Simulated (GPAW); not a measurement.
Entries from a set of simulations; values are calculated unless marked as measured.

```xyz
6
Lattice="3.288 0.000 0.000 -1.644 2.847 0.000 0.000 0.000 12.900" Properties=species:S:1:pos:R:3 pbc="T T T" subject="Dielectric function and optical constants of MoSe2" method="DFT, PBE, plane-wave PAW (GPAW data sets), scalar-relativistic, RPA, optical limit" program="GPAW 26.7.0" settings="response mesh 12×12×3, line width 0.12 eV, local field cutoff 70 eV, cutoff 550 eV, RPA kernel" cost="1 run, 2.7 min in all on 1 thread of Arm Neoverse N1, shared host (the runs of this entry)" notes="The database entry behind the starting cell has ideal inner coordinates that were not refined. In this version of GPAW the matrix elements of the optical limit are incomplete, which can lower ε − 1 by up to a tenth where first-row anions or d states rule, and shift it by more in d metals. Excitons and phonon-assisted transitions are missing; PBE gaps are as a rule too small, which pulls the onset down and ε∞ up. Distinct maxima of Im ε, read by a parabola through the highest points, lie at 2.80 eV (23) and 10.06 eV (4.6) for E ∥ x." electronic_dielectric_constant_eps_infinity_mean_over_x_y_and_z_by_symmetry_where_fewer_were_run_rpa="12.1" main_peak_of_im_epsilon_first_axis="2.80 eV"
Mo    1.644    0.949    9.675
Mo    0.000    1.898    3.225
Se    1.644    0.949    4.838
Se    0.000    1.898   11.287
Se    1.644    0.949    1.613
Se    0.000    1.898    8.062
```

```xyz
4
Lattice="2.536 0.000 0.000 -1.268 2.196 0.000 0.000 0.000 4.199" Properties=species:S:1:pos:R:3 pbc="T T T" subject="BN: optical spectrum from first principles" method="DFT, PBE, plane-wave PAW (GPAW data sets), scalar-relativistic, RPA, optical limit (and 2 further levels or steps)" program="GPAW 26.7.0" settings_of_one_run="response mesh 18×18×9, line width 0.2 eV, local field cutoff 60 eV, cutoff 500 eV, RPA kernel" cost="3 runs, 4.2 min in all on 1 thread of Arm Neoverse N1, shared host (the runs of this entry)" notes="The database entry behind the starting cell has ideal inner coordinates that were not refined. Excitons and phonon-assisted transitions are missing; PBE gaps are as a rule too small, which pulls the onset down and ε∞ up. Distinct maxima of Im ε, read by a parabola through the highest points, lie at 11.03 eV (12) and 13.75 eV (8.0) for E ∥ x." electronic_dielectric_constant_eps_infinity_mean_over_x_y_and_z_by_symmetry_where_fewer_were_run_rpa="4.53" main_peak_of_im_epsilon_first_axis="11.0 eV"
N     0.000    1.464    3.674
N     1.268    0.732    1.575
B     0.000    1.464    2.099
B     1.268    0.732    0.000
```

[Machine, clock and banner lines and Python warnings are left out of the logs.]

[Logs are printed without paths, hosts, clocks, repeated set-up lines and the standing remarks that a program may print on its own settings, such as how far it seeks lower states.]

[Hosts, paths, dates, database ids (printed as entryN), source tags and the programs' standing remarks are cut or masked in the printed files.]
